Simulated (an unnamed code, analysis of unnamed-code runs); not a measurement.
# Charge state 0 of V_O (site 1) in TaAlO4 (C2/m), part 2 of 2

Wanted: the geometry of V_O (site 1) at charge 0 in TaAlO4 (C2/m), and the states that it brings. We take a cell of 144 host atoms with 1 O taken out.

unnamed code; plane-wave PAW DFT, LDA; relaxation and single points of a defect supercell.

So far: Set-up; Relaxation, LDA.

### 3. Single point

Level of this step: plane-wave PAW DFT, LDA; single point of a neutral defect supercell on the structure relaxed with LDA (unnamed code).

This run also reports how far each state near the gap is spread.

Contents of q0.point/input.yaml:

```yaml
crystal:
  checkpoint: "../q0.relax_smeared.run"
  host: checkpoint
basis:
  ecutwfc: 420
  xc_grid: 2
hamiltonian:
  xc: lda
kpoints:
  mp_grid: { grid: [1, 1, 1] }
scf:
  occupations: { method: fermi_dirac, width: 0.01 }
  max_iter: 60
output:
  forces: true
  eigenvalues: true
  charged_corrections:
    epsilon: [[3.73, 0.0, 0.13], [0.0, 4.06, 0.0], [0.13, 0.0, 3.92]]
    static_epsilon: [[9.93, 0.0, 0.99], [0.0, 13.23, 0.0], [0.99, 0.0, 9.87]]
    defect_position: [0.31406, 0.44218, 0.56699]
  eigenstates: { localisation: true }
  populations: true
  band_densities: [{ bands: [v1, v1] }, { bands: [c1, c1] }]
  write_density: true
  write_potential: true
  volumetric_format: npy
checkpoint:
  write: "../q0.point.run"
  compress: false
  write_wavefunctions: false
  write_every: 100000
```

The run is started by

```console
dft run input.yaml --threads 4 --pin off --max-ram 15073MiB --backend cpu --events-out ev --progress --plain --runs-dir out
```

Numbers of over 12 decimals in the logs are rounded to 6 here.

The log of the run:

```text
[...]
crystal.checkpoint: the structure is that of <dir>, a `relax` run, at its step 8: its result, under lda at a charge of 0 e; 143 atoms read, 0 with a starting moment; no density is read with it (checkpoint.read); crystal.structure_sha256 for this input is
[...]
Crystal: 143 atoms, lattice volume = 1653.765 Å³
Basis set: ecut = 420 eV, 32329 PW (Γ), exchange–correlation on 160×180×180 points (8 copies of the dense FFT grid, shifted against one another)
Bands: 620, of which v1, the nominal top of the filled ones, is band 477 counted from 1 (476 counted from 0)
Symmetry: 1 space group operations
[...]
k-points: 1
[...]
SCF iter   1: F=—  HF=-297632.147144 eV  |F-HF|=—  |Δ(HF+E_count)|=         —  Δρ=1.87e-2  dr2=5.77e0  ethr=1.77e-3  ⟨swp⟩=6.0  Hψ=2409  notcnv=0  defer=126
[...]
SCF iter  11: F=-297630.728383 eV  HF=-297630.728383 eV  |F-HF|=1.65e-8  |Δ(HF+E_count)|=   1.31e-7  Δρ=1.96e-6  dr2=7.15e-8  ethr=1.05e-11  ⟨swp⟩=18.0  Hψ=5184  notcnv=0
SCF 1 converged in 11 iterations: F = -297630.728383 eV  dr2 = 7.15e-8
[...]
SCF converged after 11 iterations
Free energy (F): -297630.728383 eV
[...]
Internal energy: -297630.728383 eV  (E = F + TS)
E sigma→0 (E₀):  -297630.728383 eV
Fermi energy:    9.860663 eV
[...]
--- Forces (eV/Å), atoms counted from 1 ---
  atom   1  Ta     0.00065729     0.00006804     0.00250753
  atom   2  Ta    -0.00005753     0.00017235    -0.00022065
  [... 2 atoms left out ...]
  atom   5  O     -0.00114074    -0.00155296    -0.00130069
  [... 6 atoms left out ...]
  atom  12  O     -0.00066874     0.00013317    -0.00049427
  [... 2 atoms left out ...]
  atom  15  Al     0.00126680     0.00027452     0.00377599
  [... 5 atoms left out ...]
  atom  21  O     -0.00158262     0.00016542     0.00029089
  atom  22  O     -0.00024626    -0.00004218    -0.00010912
  [... 29 atoms left out ...]
  atom  52  O     -0.00080860     0.00143121    -0.00059780
  [... 26 atoms left out ...]
  atom  79  O      0.00158088     0.00044093    -0.00339247
  [... 5 atoms left out ...]
  atom  85  Ta    -0.00539505     0.00040040     0.00383522
  [... 6 atoms left out ...]
  atom  92  O      0.00046106    -0.00052269     0.00224617
  [... 51 atoms left out ...]
  max |Σ_I F_I| component: 3.21e-5 eV/Å
--- Band table (eV) ---
[...]
--- Löwdin populations: 143 sites ---
  site symbol       q [e]
     0     Ta     11.3879
     1     Ta     11.2848
  [... 2 atoms left out ...]
     4      O      6.6435
  [... 6 atoms left out ...]
    11      O      6.7410
  [... 2 atoms left out ...]
    14     Al      2.1159
  [... 5 atoms left out ...]
    20      O      6.6007
    21      O      6.7562
  [... 29 atoms left out ...]
    51      O      6.6435
  [... 26 atoms left out ...]
    78      O      6.6382
  [... 5 atoms left out ...]
    84     Ta     11.5778
  [... 6 atoms left out ...]
    91      O      6.5939
  [... 51 atoms left out ...]
  spilling = 0.005814 (of n_electrons = 954.000000)
--- Band densities, each state counted as filled ---
  window                                       electrons  max residual (eV)  cut levels
  bands: [v1, v1]                               2.000000             1.1e-9           0
  bands: [c1, c1]                               2.000000             8.6e-5           0
```

It took 54 s on 4 threads of Arm Neoverse V1, shared host; peak memory 2.7 GiB; 3.5 min of CPU time.

From eigenstates.tsv, first k-point; energies on the run's zero. The participation number counts the atoms that a state is spread over, of 143; bands count from 0.

| spin | band | energy (eV) | occupation | participation | largest share on | share |
| --- | --- | --- | --- | --- | --- | --- |
| both | 471 | 6.416 | 2.00 | 47.7 | O128 | 0.05 |
| both | 472 | 6.429 | 2.00 | 38.8 | O20 | 0.07 |
| both | 473 | 6.432 | 2.00 | 42.5 | O92 | 0.06 |
| both | 474 | 6.528 | 2.00 | 60.4 | O68 | 0.04 |
| both | 475 | 6.535 | 2.00 | 64.8 | O116 | 0.03 |
| both | 476 | 9.081 | 2.00 | 5.7 | Ta85 | 0.35 |
| both | 477 | 10.640 | 0.00 | 5.7 | Ta85 | 0.39 |
| both | 478 | 10.729 | 0.00 | 51.3 | Ta13 | 0.04 |
| both | 479 | 10.816 | 0.00 | 47.2 | Ta132 | 0.05 |
| both | 480 | 10.995 | 0.00 | 41.5 | Ta24 | 0.05 |
| both | 481 | 11.051 | 0.00 | 38.8 | Ta48 | 0.06 |

Under LDA at the zone centre alone, the highest filled state is spread over 6 of 143 atoms, and the lowest empty one, 1.56 eV above it, is spread over 6 of 143 atoms.

Valence electrons by atom (Löwdin), nearest atoms first, with the excess over far atoms of the same element, which can also hold differences between inequivalent host sites (the log counts sites from 0):

| atom | distance from the centre (Å) | electrons | excess |
| --- | --- | --- | --- |
| Al15 | 1.72 | 2.116 | 0.287 |
| Ta85 | 1.83 | 11.578 | 0.293 |
| Ta1 | 2.23 | 11.388 | 0.103 |
| O79 | 2.50 | 6.638 | -0.029 |
| O12 | 2.50 | 6.741 | 0.074 |
| O21 | 2.61 | 6.601 | -0.066 |
| O5 | 2.79 | 6.643 | -0.024 |
| O52 | 2.79 | 6.643 | -0.024 |

Smooth density of the highest filled band in the ab plane at fractional z = 0.567, through the centre, with atoms of Al and O within 0.45 Å of it.

Ten steps, logarithmic in the rise over the least value, from '_' (0.00 Å⁻³) to '@' (0.26 Å⁻³), each cell a mean:
```
________________________________________________________________
________________________________________________________________
________________________________________________________________
__________________________......________________________________
________________________..====::________________________________
______________________..==##++..________________________________
______________________::++##==..________________________________
______________________..::::..__________________________________
____________....__..--==++==::____....__________________________
__________________::++****++::__________________________________
____________..::--++####**++--::..______________________________
__________::--++##%%@@@@@@##++--::..____________________________
..______..--==**%%@@@@@@%%##++--::______..______________________
..______..--++##%%%%@@%%##**==::..______....________________..__
________..--++##%%%%%%##**==::..________________________________
__________::==****##**++--..____________________________________
____::++==....::::::::..::++==..________________________________
__::==++==..____..____..==++==..________________________________
..----..________________..----..________________________________
..::..__________________..::..__________________________________
....____________________....____________________________________
________________________________________________________________
________________________________________________________________
________________________________________________________________
```
Columns run along a (11.2 Å), rows up along b (12.6 Å). Atoms in or near the plane, at fractional coordinates: Al at (0.27, 0.31), O at (0.22, 0.15), O at (0.09, 0.27), Al at (0.27, 0.80), O at (0.21, 0.64), O at (0.31, 0.94), O at (0.09, 0.76), Al at (0.60, 0.30), O at (0.55, 0.14), O at (0.65, 0.44), O at (0.42, 0.27), Al at (0.60, 0.80), O at (0.54, 0.64), O at (0.65, 0.94) and more.

Smooth density of the lowest empty band in the ab plane at fractional z = 0.567, through the centre, with atoms of Al and O within 0.45 Å of it.

Values in Å⁻³, 13 rows by 16 columns, each cell a mean:
```
0.00 0.00 0.00 0.00 0.00 0.00 0.00 0.00 0.00 0.00 0.00 0.00 0.00 0.00 0.00 0.00
0.00 0.00 0.00 0.00 0.00 0.00 0.00 0.00 0.00 0.00 0.00 0.00 0.00 0.00 0.00 0.00
0.00 0.00 0.00 0.00 0.00 0.00 0.00 0.00 0.00 0.00 0.00 0.00 0.00 0.00 0.00 0.00
0.00 0.00 0.00 0.01 0.01 0.00 0.00 0.00 0.00 0.01 0.00 0.00 0.00 0.00 0.00 0.00
0.01 0.02 0.02 0.01 0.01 0.02 0.02 0.01 0.01 0.02 0.02 0.01 0.01 0.00 0.00 0.01
0.01 0.03 0.02 0.01 0.08 0.06 0.10 0.03 0.01 0.02 0.02 0.01 0.01 0.00 0.00 0.01
0.00 0.00 0.00 0.03 0.07 0.02 0.07 0.03 0.00 0.00 0.00 0.00 0.00 0.00 0.00 0.00
0.00 0.00 0.00 0.01 0.01 0.00 0.01 0.00 0.00 0.00 0.00 0.00 0.00 0.00 0.00 0.00
0.00 0.00 0.00 0.00 0.00 0.00 0.00 0.00 0.00 0.00 0.00 0.00 0.00 0.00 0.00 0.00
0.00 0.00 0.00 0.00 0.00 0.00 0.00 0.00 0.00 0.00 0.00 0.00 0.00 0.00 0.00 0.00
0.00 0.00 0.00 0.00 0.00 0.00 0.00 0.00 0.00 0.00 0.00 0.00 0.00 0.00 0.00 0.00
0.00 0.00 0.00 0.00 0.00 0.00 0.00 0.00 0.00 0.00 0.00 0.00 0.00 0.00 0.00 0.00
0.00 0.00 0.00 0.00 0.00 0.00 0.00 0.00 0.00 0.00 0.00 0.00 0.00 0.00 0.00 0.00
```
Columns run along a (11.2 Å), rows up along b (12.6 Å). Atoms in or near the plane, at fractional coordinates: Al at (0.27, 0.31), O at (0.22, 0.15), O at (0.09, 0.27), Al at (0.27, 0.80), O at (0.21, 0.64), O at (0.31, 0.94), O at (0.09, 0.76), Al at (0.60, 0.30), O at (0.55, 0.14), O at (0.65, 0.44), O at (0.42, 0.27), Al at (0.60, 0.80), O at (0.54, 0.64), O at (0.65, 0.94) and more.

Valence density in the ab plane at fractional z = 0.567, through the centre, with atoms of Al and O within 0.45 Å of it. It is the smooth field of the valence electrons, not physical close to the nuclei.

Ten even steps from '0' (0.0 e/Å³) to '9' (6.7 e/Å³), each cell a mean:
```
62000000147510000002573000000026
61000000278410000004872000000159
10000000122000000001210000000022
00000000000000000000000000000000
01242100000013320000000243100000
03894100000159820000002796100000
02431000000134200000001441000000
00000011100000000110000000011100
12100144200111002531001210135310
44310132102442012310134310122101
22100000002320000000122100000001
11000000000000000000011000000001
62000000000000000001574000000036
51000000000000000003883000000169
10000000000000000001210000000122
00000000000000000000000000000000
01342100000013420000000243100000
03894100000159830000002796100000
02431000000124200000001441000000
00000012100000000110000000011100
12100144200121002541002210135310
44310121002442002210134310122101
22100000002220000000123100000001
11000000001100000000111000000001
```
Columns run along a (11.2 Å), rows up along b (12.6 Å). Atoms in or near the plane, at fractional coordinates: Al at (0.27, 0.31), O at (0.22, 0.15), O at (0.09, 0.27), Al at (0.27, 0.80), O at (0.21, 0.64), O at (0.31, 0.94), O at (0.09, 0.76), Al at (0.60, 0.30), O at (0.55, 0.14), O at (0.65, 0.44), O at (0.42, 0.27), Al at (0.60, 0.80), O at (0.54, 0.64), O at (0.65, 0.94) and more.

From the caveats of place-levels on the LDA run of this state at the zone centre alone, each cut to its opening words:

- charge 0: its only k-point is the zone centre, where a defect's energies can be off by tenths of an eV or more

### 4. What came out

* charge: 0
* total moment: none, the run has no spin polarisation
* energy gained in the first finished relaxation of this state as set up: 10.75 eV, from the randomly displaced start
* largest displacement from the ideal sites: 0.14 Å
* atoms nearest to the centre: Al 1.72, Ta 1.83, Ta 2.23, O 2.50, O 2.50, O 2.61 Å
* highest filled state at the first k-point: spread over 6 of 143 atoms
* lowest empty state at the first k-point: 1.56 eV above it, spread over 6 of 143 atoms

At charge 0 the cell relaxes by 10.75 eV from its start (a figure that depends in part on that start) in its first finished relaxation; after the last one (LDA) atoms stand up to 0.14 Å from the ideal sites; at the first k-point the highest filled state is spread over 6 of 143 atoms and the lowest empty one lies 1.56 eV above it. place-levels (LDA) holds charge 0 at 0 μB, and puts (+1/0) at 2.59 eV above the valence top, with a gap of 4.11 eV. The energy fell by 10.749 eV from the randomly displaced start; against the sites as typed, O92 ends farthest off, by 0.14 Å, once the mean shift is taken out. Limits: sampling at the zone centre alone can move energies of charged and open-shell states by tenths of an eV or more in cells of this size; LDA makes the gap too small and tends to spread out bound carriers; spin–orbit coupling, which can matter with heavy atoms, is left out.

[Logs are printed without paths, hosts, clocks, repeated set-up lines and the standing remarks that a program may print on its own settings, such as how far it seeks lower states.]

[Hosts, paths, dates, database ids (printed as entryN), source tags and the programs' standing remarks are cut or masked in the printed files.]

[A defect's name tells the site on which it was built; relaxed atoms can leave that site.]

[For some hosts the program warned that the k-mesh of the response run may be too coarse for force constants and the static dielectric constant; such warnings are not shown here.]
